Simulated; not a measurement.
**Charge state +1 of H_S in MgS (Fm-3m)**

How does the lattice of MgS (Fm-3m) respond to H_S at charge +1, and which states lie at the filling edge? The model is a cell of 54 host atoms with 1 S taken out and 1 H put in.

Main program and level: unnamed code; plane-wave PAW DFT, PBEsol; relaxation and single points of a defect supercell at fixed charge in a uniform background.

### Step 1. Set-up

The cell holds 54 atoms: 27 Mg, 26 S and 1 H. Its edges and angles: a = 10.992 Å, b = 10.992 Å, c = 10.992 Å, α = 60.0°, β = 60.0°, γ = 60.0°. It derives from MgS (space group Fm-3m). Nearest the centre at fractional (0.500, 0.500, 0.500): H28 at 0.00 Å, Mg51 at 2.59 Å, Mg47 at 2.59 Å, Mg35 at 2.59 Å, Mg45 at 2.59 Å, Mg29 at 2.59 Å, Mg33 at 2.59 Å, S26 at 3.66 Å. The cell carries charge +1.

Structure file:

```xyz
54
Lattice="0.0000 7.7729 7.7729 7.7729 0.0000 7.7729 7.7729 7.7729 0.0000" Properties=species:S:1:pos:R:3 pbc="T T T"
Mg    0.0000    0.0000    0.0000
S     2.5910    2.5910    2.5910
Mg    2.5910    2.5910    0.0000
S     5.1819    5.1819    2.5910
Mg    5.1819    5.1819    0.0000
S     7.7729    7.7729    2.5910
Mg    2.5910    0.0000    2.5910
S     5.1819    2.5910    5.1819
Mg    5.1819    2.5910    2.5910
S     7.7729    5.1819    5.1819
Mg    7.7729    5.1819    2.5910
S    10.3638    7.7729    5.1819
Mg    5.1819    0.0000    5.1819
S     7.7729    2.5910    7.7729
Mg    7.7729    2.5910    5.1819
S    10.3638    5.1819    7.7729
Mg   10.3638    5.1819    5.1819
S    12.9548    7.7729    7.7729
Mg    0.0000    2.5910    2.5910
S     2.5910    5.1819    5.1819
Mg    2.5910    5.1819    2.5910
S     5.1819    7.7729    5.1819
Mg    5.1819    7.7729    2.5910
S     7.7729   10.3638    5.1819
Mg    2.5910    2.5910    5.1819
S     5.1819    5.1819    7.7729
Mg    5.1819    5.1819    5.1819
H     7.7729    7.7729    7.7729
Mg    7.7729    7.7729    5.1819
S    10.3638   10.3638    7.7729
Mg    5.1819    2.5910    7.7729
S     7.7729    5.1819   10.3638
Mg    7.7729    5.1819    7.7729
S    10.3638    7.7729   10.3638
Mg   10.3638    7.7729    7.7729
S    12.9548   10.3638   10.3638
Mg    0.0000    5.1819    5.1819
S     2.5910    7.7729    7.7729
Mg    2.5910    7.7729    5.1819
S     5.1819   10.3638    7.7729
Mg    5.1819   10.3638    5.1819
S     7.7729   12.9548    7.7729
Mg    2.5910    5.1819    7.7729
S     5.1819    7.7729   10.3638
Mg    5.1819    7.7729    7.7729
S     7.7729   10.3638   10.3638
Mg    7.7729   10.3638    7.7729
S    10.3638   12.9548   10.3638
Mg    5.1819    5.1819   10.3638
S     7.7729    7.7729   12.9548
Mg    7.7729    7.7729   10.3638
S    10.3638   10.3638   12.9548
Mg   10.3638   10.3638   10.3638
S    12.9548   12.9548   12.9548
```

Known beforehand: the electronic dielectric constant, 5.53, and the static one, 14.81, from a response run on this crystal (DFPT, PBEsol) at that run's own cell.

The cell's shortest repeat is 11.0 Å.

### Step 2. Geometry, PBEsol

Random displacements of about 0.05 Å break the site symmetry at the start, so that the relaxation can reach a distorted minimum if there is one. Forces are taken at the zone centre alone. The cell holds 1 electron fewer than the neutral one, with a uniform background that keeps it neutral on the whole.

Contents of qp1.relax_smeared/input.yaml:

```yaml
crystal:
  lattice:
    - [0.0, 2.59095128, 2.59095128]
    - [2.59095128, 0.0, 2.59095128]
    - [2.59095128, 2.59095128, 0.0]
  atoms:
    - { symbol: Mg, position: [0.0, 0.0, 0.0] }
    - { symbol: S, position: [0.5, 0.5, 0.5] }
  supercell: [3, 3, 3]
  defects: [{ substitution: { at: 27, symbol: H } }]
total_charge: 1
basis:
  ecutwfc: 420
  xc_grid: 2
hamiltonian:
  xc: pbesol
kpoints:
  mp_grid: { grid: [1, 1, 1] }
scf:
  occupations: { method: fermi_dirac, width: 0.01 }
  max_iter: 100
output:
  forces: true
  charged_corrections: { epsilon: 5.53, static_epsilon: 14.81 }
relax:
  f_tol: 0.01
  max_steps: 80
  random_displacement: { amplitude: 0.05, seed: 3833 }
checkpoint:
  write: "../qp1.relax_smeared.run"
  compress: false
  write_wavefunctions: true
  write_every: 100000
```

Launch:

```console
> dft run input.yaml --threads 4 --pin off --max-ram 7536MiB --backend cpu --events-out ev --progress --plain --runs-dir out
```

Numbers of over 12 decimals in the logs are rounded to 6 here.

The log of the run:

```text
[... repeated set-up lines and file paths are left out, and long positions are rounded to six places ...]
Engine: dft, aarch64-unknown-linux-gnu
Pseudopotentials: kind: paw
Pseudopotential: Mg, paw, valence charge 10, recommended cutoff 420 eV (normal), Mg.paw
Pseudopotential: S, paw, valence charge 6, recommended cutoff 420 eV (normal), S.paw
Pseudopotential: H, paw, valence charge 1, recommended cutoff 420 eV (normal), H.paw
Functional definition: PBEsol
  exchange = pbesol_x
  correlation = pbesol_c
Crystal: 54 atoms, lattice volume = 939.229 Å³
Basis set: ecut = 420 eV, 18197 PW (Γ), exchange–correlation on 150×150×150 points (8 copies of the dense FFT grid, shifted against one another)
Bands: 267, of which v1, the nominal top of the filled ones, is band 213 counted from 1 (212 counted from 0)
Symmetry: 1 space group operations
k-points: 1
Non-local potential: Mg, projectors of the file, l = 0: 3, l = 1: 2, l = 2: 1
Non-local potential: S, projectors of the file, l = 0: 2, l = 1: 2, l = 2: 2
Non-local potential: H, projectors of the file, l = 0: 2, l = 1: 1
PAW form: soft (Blöchl's): semilocal exchange-correlation on the pseudo side does not see the compensation charge
PAW frozen core: Mg, regenerated for the run's functional, and the local potential with it (the file was generated under x = pbe(κ = 0.804, μ = 0.219515), c = pbe(β = 0.066725))
PAW frozen core: S, regenerated for the run's functional, and the local potential with it (the file was generated under x = pbe(κ = 0.804, μ = 0.219515), c = pbe(β = 0.066725))
PAW one-centre angular grid: Mg, 110 points (default); XC on 64 Gauss nodes
PAW one-centre angular grid: S, 110 points (default); XC on 64 Gauss nodes
PAW one-centre angular grid: H, 110 points (default); XC on 64 Gauss nodes
Initial density: superposition of atomic densities (neutral atoms scaled as one to the charged cell's electrons: chi_scale 0, normalization atom), corrected by the library's trained network
Initial wavefunctions: pseudopotential atomic-orbital guess
Functional: x = pbesol(κ = 0.804, μ = 0.123457), c = pbesol(β = 0.046)
SCF iter   1: F=—  HF=-74727.342078 eV  |F-HF|=—  |Δ(HF+E_count)|=         —  Δρ=4.64e-3  dr2=3.88e-1  ethr=1.77e-3  ⟨swp⟩=6.0  Hψ=1153  notcnv=0  defer=18
preconditioner: auto → Resta (q_TF=auto, 2.391 Å⁻¹)  ε∞=4.1  [insulator: Δε(μ)=3.625 eV  Ē_g=9.917 eV  σ=0.010 eV  W_gap=1.00  n_scr=228 (ndim 8)  ℏωp=17.6 eV  f_vac=0.000  D(μ)=0.00/eV (n_scr^D=0)  ε∞_Penn≈4.1]
SCF iter   2: F=—  HF=-74727.244335 eV  |F-HF|=—  |Δ(HF+E_count)|=   9.77e-2  Δρ=2.23e-3  dr2=9.75e-2  ethr=9.12e-5  ⟨swp⟩=2.0  Hψ=397  notcnv=0  defer=44
SCF iter   3: F=—  HF=-74727.209407 eV  |F-HF|=—  |Δ(HF+E_count)|=   3.49e-2  Δρ=5.12e-4  dr2=4.80e-3  ethr=2.29e-5  ⟨swp⟩=3.0  Hψ=322  notcnv=0  defer=44
SCF iter   4: F=—  HF=-74727.207947 eV  |F-HF|=—  |Δ(HF+E_count)|=   1.46e-3  Δρ=1.28e-4  dr2=2.37e-4  ethr=1.13e-6  ⟨swp⟩=2.0  Hψ=391  notcnv=0  defer=50
SCF iter   5: F=—  HF=-74727.207797 eV  |F-HF|=—  |Δ(HF+E_count)|=   1.50e-4  Δρ=2.49e-5  dr2=6.91e-6  ethr=5.57e-8  ⟨swp⟩=2.0  Hψ=321  notcnv=0  defer=50
SCF iter   6: F=-74727.207798 eV  HF=-74727.207798 eV  |F-HF|=2.18e-7  |Δ(HF+E_count)|=   1.32e-6  Δρ=5.57e-6  dr2=4.14e-7  ethr=5.87e-10  ⟨swp⟩=4.0  Hψ=802  notcnv=0
SCF 1 converged in 6 iterations: F = -74727.207798 eV  dr2 = 4.14e-7
  greatest PAW one-centre occupation: 1.000 electrons in one spin orbital (limit 2), on the Mg atom at site 18 (counted from 0), in its partial waves of l = 0
relax step   1: F+E_penalty+E_count = -74727.20779826 eV  Δ(F+E_penalty+E_count) = +0.000e0 eV  max|allowed force component| = 5.999e-1 eV/Å  Δτ_max = 0.0000 Å  (6 SCF iters, dr2 threshold 2.50e-6 eV, accepted)
[... the SCF cycles and remarks between the steps are left out from here to the last step ...]
relax step   2: F+E_penalty+E_count = -74727.60453008 eV  Δ(F+E_penalty+E_count) = -3.967e-1 eV  max|allowed force component| = 2.058e-1 eV/Å  Δτ_max = 0.1361 Å  (5 SCF iters, dr2 threshold 2.25e-5 eV, accepted)
relax step   3: F+E_penalty+E_count = -74727.68316586 eV  Δ(F+E_penalty+E_count) = -7.864e-2 eV  max|allowed force component| = 1.103e-1 eV/Å  Δτ_max = 0.0404 Å  (5 SCF iters, dr2 threshold 2.65e-6 eV, accepted)
relax step   4: F+E_penalty+E_count = -74727.71371798 eV  Δ(F+E_penalty+E_count) = -3.055e-2 eV  max|allowed force component| = 9.400e-3 eV/Å  Δτ_max = 0.0316 Å  (5 SCF iters, dr2 threshold 1.43e-6 eV, accepted)
iter 1 solved again at ethr=7.38e-11 eV; its pass at ethr=3.10e-3 eV (dr2=3.15e-7 eV) is discarded
SCF iter   1: F=—  HF=-74727.713587 eV  |F-HF|=—  |Δ(HF+E_count)|=         —  Δρ=4.96e-6  dr2=3.14e-7  ethr=7.38e-11  ⟨swp⟩=1.0  Hψ=745  notcnv=0  defer=47
SCF iter   2: F=—  HF=-74727.713718 eV  |F-HF|=—  |Δ(HF+E_count)|=   1.31e-4  Δρ=2.68e-6  dr2=7.75e-8  ethr=2.35e-11  ⟨swp⟩=2.0  Hψ=883  notcnv=0
SCF iter   3: F=-74727.713718 eV  HF=-74727.713718 eV  |F-HF|=5.82e-10  |Δ(HF+E_count)|=   2.46e-8  Δρ=8.70e-7  dr2=9.60e-9  ethr=1.82e-11  ⟨swp⟩=2.0  Hψ=704  notcnv=0
SCF 5 converged in 3 iterations: F = -74727.713718 eV  dr2 = 9.60e-9
relax step   5: F+E_penalty+E_count = -74727.71371810 eV  Δ(F+E_penalty+E_count) = -1.157e-7 eV  max|allowed force component| = 9.429e-3 eV/Å  Δτ_max = 0.0000 Å  (3 SCF iters, accepted)
NSCF: frozen V_eff on 1 k-points
the band table was solved once a step of the walk had ended and its energy, with any forces and stress, was formed, with the checks that follow a solve (1074 applications of the Hamiltonian). They found nothing against the state; [...]
SCF converged after 3 iterations
Free energy (F): -74727.713718 eV
Harris-Foulkes:  -74727.713718 eV  (|F-HF|=5.82e-10)
Internal energy: -74727.713718 eV  (E = F + TS)
E sigma→0 (E₀):  -74727.713718 eV
Fermi energy:    8.218328 eV
--- Per-component energies (eV) ---
  E_band       = -8951.343672
  E_kinetic    = 4912.392719
  E_local      = -45165.330379  (includes V_loc(G=0)·N_el)
  E_nonlocal   = 3321.895365
  E_hartree    = 16092.894075
  E_xc         = -3318.896631
  E_vxc        = -3336.054266  (∫ρ·V_xc dr)
  E_paw        = -22791.692112  (= ΣΔE_a)
  E_vpaw       = -870.034412  (= ΣTr[D̂ρ^β])
  E_aug_tail   = -0.001016  (compensation charges beyond the density's cutoff)
  E_ewald      = -27782.175701
  E_core_change = 3.199963  (= ΣΔE_core)
  E_smearing   = -0.000000  (= −TS)
  E_closure    = -0.000000  (closes the sum)
  E_deformation_potential = 13.449418  (in the stress; not in F)
  Σ components = -74727.713718   (vs F -74727.713718, Δ=0.00e0)
--- Forces (eV/Å), atoms counted from 1 ---
  atom   1  Mg    -0.00439431     0.00212775     0.00401675
  atom   2  S      0.00187550     0.00882908    -0.00013052
  [... 25 atoms left out ...]
  atom  28  H     -0.00221325    -0.00006721     0.00181713
  atom  29  Mg    -0.00018196    -0.00303663     0.00256582
  [... 3 atoms left out ...]
  atom  33  Mg    -0.00335935     0.00467938     0.00439753
  [... 1 atom left out ...]
  atom  35  Mg    -0.00003239    -0.00489666    -0.00388123
  [... 4 atoms left out ...]
  atom  40  S      0.00718459    -0.00584460     0.00364135
  [... 3 atoms left out ...]
  atom  44  S      0.00094032    -0.00181816     0.00309102
  atom  45  Mg     0.00551242    -0.00229684    -0.00492919
  atom  46  S     -0.00107468     0.00090896    -0.00363238
  atom  47  Mg     0.00048713     0.00066560     0.00060706
  [... 3 atoms left out ...]
  atom  51  Mg    -0.00534102    -0.00119368     0.00041399
  [... 3 atoms left out ...]
  max |Σ_I F_I| component: 5.97e-5 eV/Å
--- Charged-cell corrections in eV (Makov–Payne, q = +1.000 e, ε = 14.810) ---
  F (periodic)     = -74727.713718  (uncorrected; the corrections below are reported, never added to it)
  E_corr1          = +0.143378  (monopole, q²α_M/2εL)
  F Makov-Payne    = -74727.570340  (F + E_corr1; no measured alignment; for a localised charge, not one spread in a band: unchecked)
  no potential alignment in this run, which stands beside a crystal: run the host's input off dft write-host-input, and read the two finished runs by dft place-levels (neither reads a slab, a wire or a sheet, whose cell leaves a vacuum)
--- Band table (eV) ---
  k-point 0: bands = ["-68.1670", "-68.1645", "-68.1635", "-68.1618", [... 259 left out ...] "13.7909", "13.7948", "13.9775", "13.9787"]
--- Relaxed structure (5 steps of the walk, 5 accepted, 0 SCFs on fresh bases) ---
  F+E_penalty+E_count = -74727.71371810 eV   max|allowed force component| = 9.429e-3 eV/Å
  atoms:
    - { symbol: Mg, position: [0.000156, -0.000286, 0.000334] }
    - { symbol: S, position: [0.166652, 0.166217, 0.167213] }
    [... 25 atoms left out ...]
    - { symbol: H, position: [0.500041, 0.498785, 0.504543] }
    - { symbol: Mg, position: [0.329556, 0.328825, 0.671714] }
    [... 3 atoms left out ...]
    - { symbol: Mg, position: [0.328426, 0.671113, 0.329569] }
    [... 1 atom left out ...]
    - { symbol: Mg, position: [0.330148, 0.669722, 0.671280] }
    [... 4 atoms left out ...]
    - { symbol: S, position: [0.830203, 0.169451, 0.500848] }
    [... 3 atoms left out ...]
    - { symbol: S, position: [0.829767, 0.499390, 0.171524] }
    - { symbol: Mg, position: [0.671728, 0.328041, 0.329585] }
    - { symbol: S, position: [0.829993, 0.499702, 0.500855] }
    - { symbol: Mg, position: [0.670270, 0.329453, 0.671084] }
    [... 3 atoms left out ...]
    - { symbol: Mg, position: [0.671001, 0.670583, 0.330159] }
    [... 3 atoms left out ...]
```

Run time: 19 s. Hardware: 4 threads of Arm Neoverse V2, shared host; peak memory 1.1 GiB.

Step by step:

| step | energy less that of the first step (eV) | largest force component (eV/Å) |
| --- | --- | --- |
| 1 | 0.0000 | 0.5999 |
| 2 | -0.3967 | 0.2058 |
| 3 | -0.4754 | 0.1103 |
| 4 | -0.5059 | 0.0094 |
| 5 | -0.5059 | 0.0094 |

The atoms that moved most (Å, from the sites as typed, ahead of the random displacement, the mean shift of all atoms taken out):

| atom | dx | dy | dz | length |
| --- | --- | --- | --- | --- |
| Mg33 | 0.002 | -0.076 | -0.002 | 0.076 |
| Mg45 | -0.074 | 0.002 | 0.000 | 0.074 |
| Mg51 | 0.002 | 0.001 | 0.066 | 0.066 |
| Mg29 | 0.001 | 0.001 | -0.063 | 0.063 |
| Mg35 | 0.056 | 0.003 | 0.001 | 0.056 |
| Mg47 | 0.001 | 0.054 | 0.000 | 0.054 |
| S32 | 0.000 | 0.029 | -0.031 | 0.043 |
| S44 | 0.029 | 0.002 | -0.031 | 0.043 |

The largest force component ends at 0.0094 eV/Å, within the tolerance of 0.01 eV/Å. The energy fell by 0.51 eV, counted from the randomly displaced start.

Neighbours of H28 at the end:

| atom | distance (Å) |
| --- | --- |
| Mg47 | 2.618 |
| Mg35 | 2.625 |
| Mg29 | 2.646 |
| Mg51 | 2.664 |
| Mg45 | 2.687 |
| Mg33 | 2.694 |
| S30 | 3.595 |
| S24 | 3.603 |
| S12 | 3.604 |
| S46 | 3.612 |
| S34 | 3.615 |
| S40 | 3.625 |
| S16 | 3.629 |
| S22 | 3.635 |
| S10 | 3.638 |
| S44 | 3.643 |

[end of part 1 of 2]

[Logs are printed without paths, hosts, clocks, repeated set-up lines and the standing remarks that a program may print on its own settings, such as how far it seeks lower states.]

[Hosts, paths, dates, database ids (printed as entryN), source tags and the programs' standing remarks are cut or masked in the printed files.]

[A defect's name tells the site on which it was built; relaxed atoms can leave that site.]

[For some hosts the program warned that the k-mesh of the response run may be too coarse for force constants and the static dielectric constant; such warnings are not shown here.]
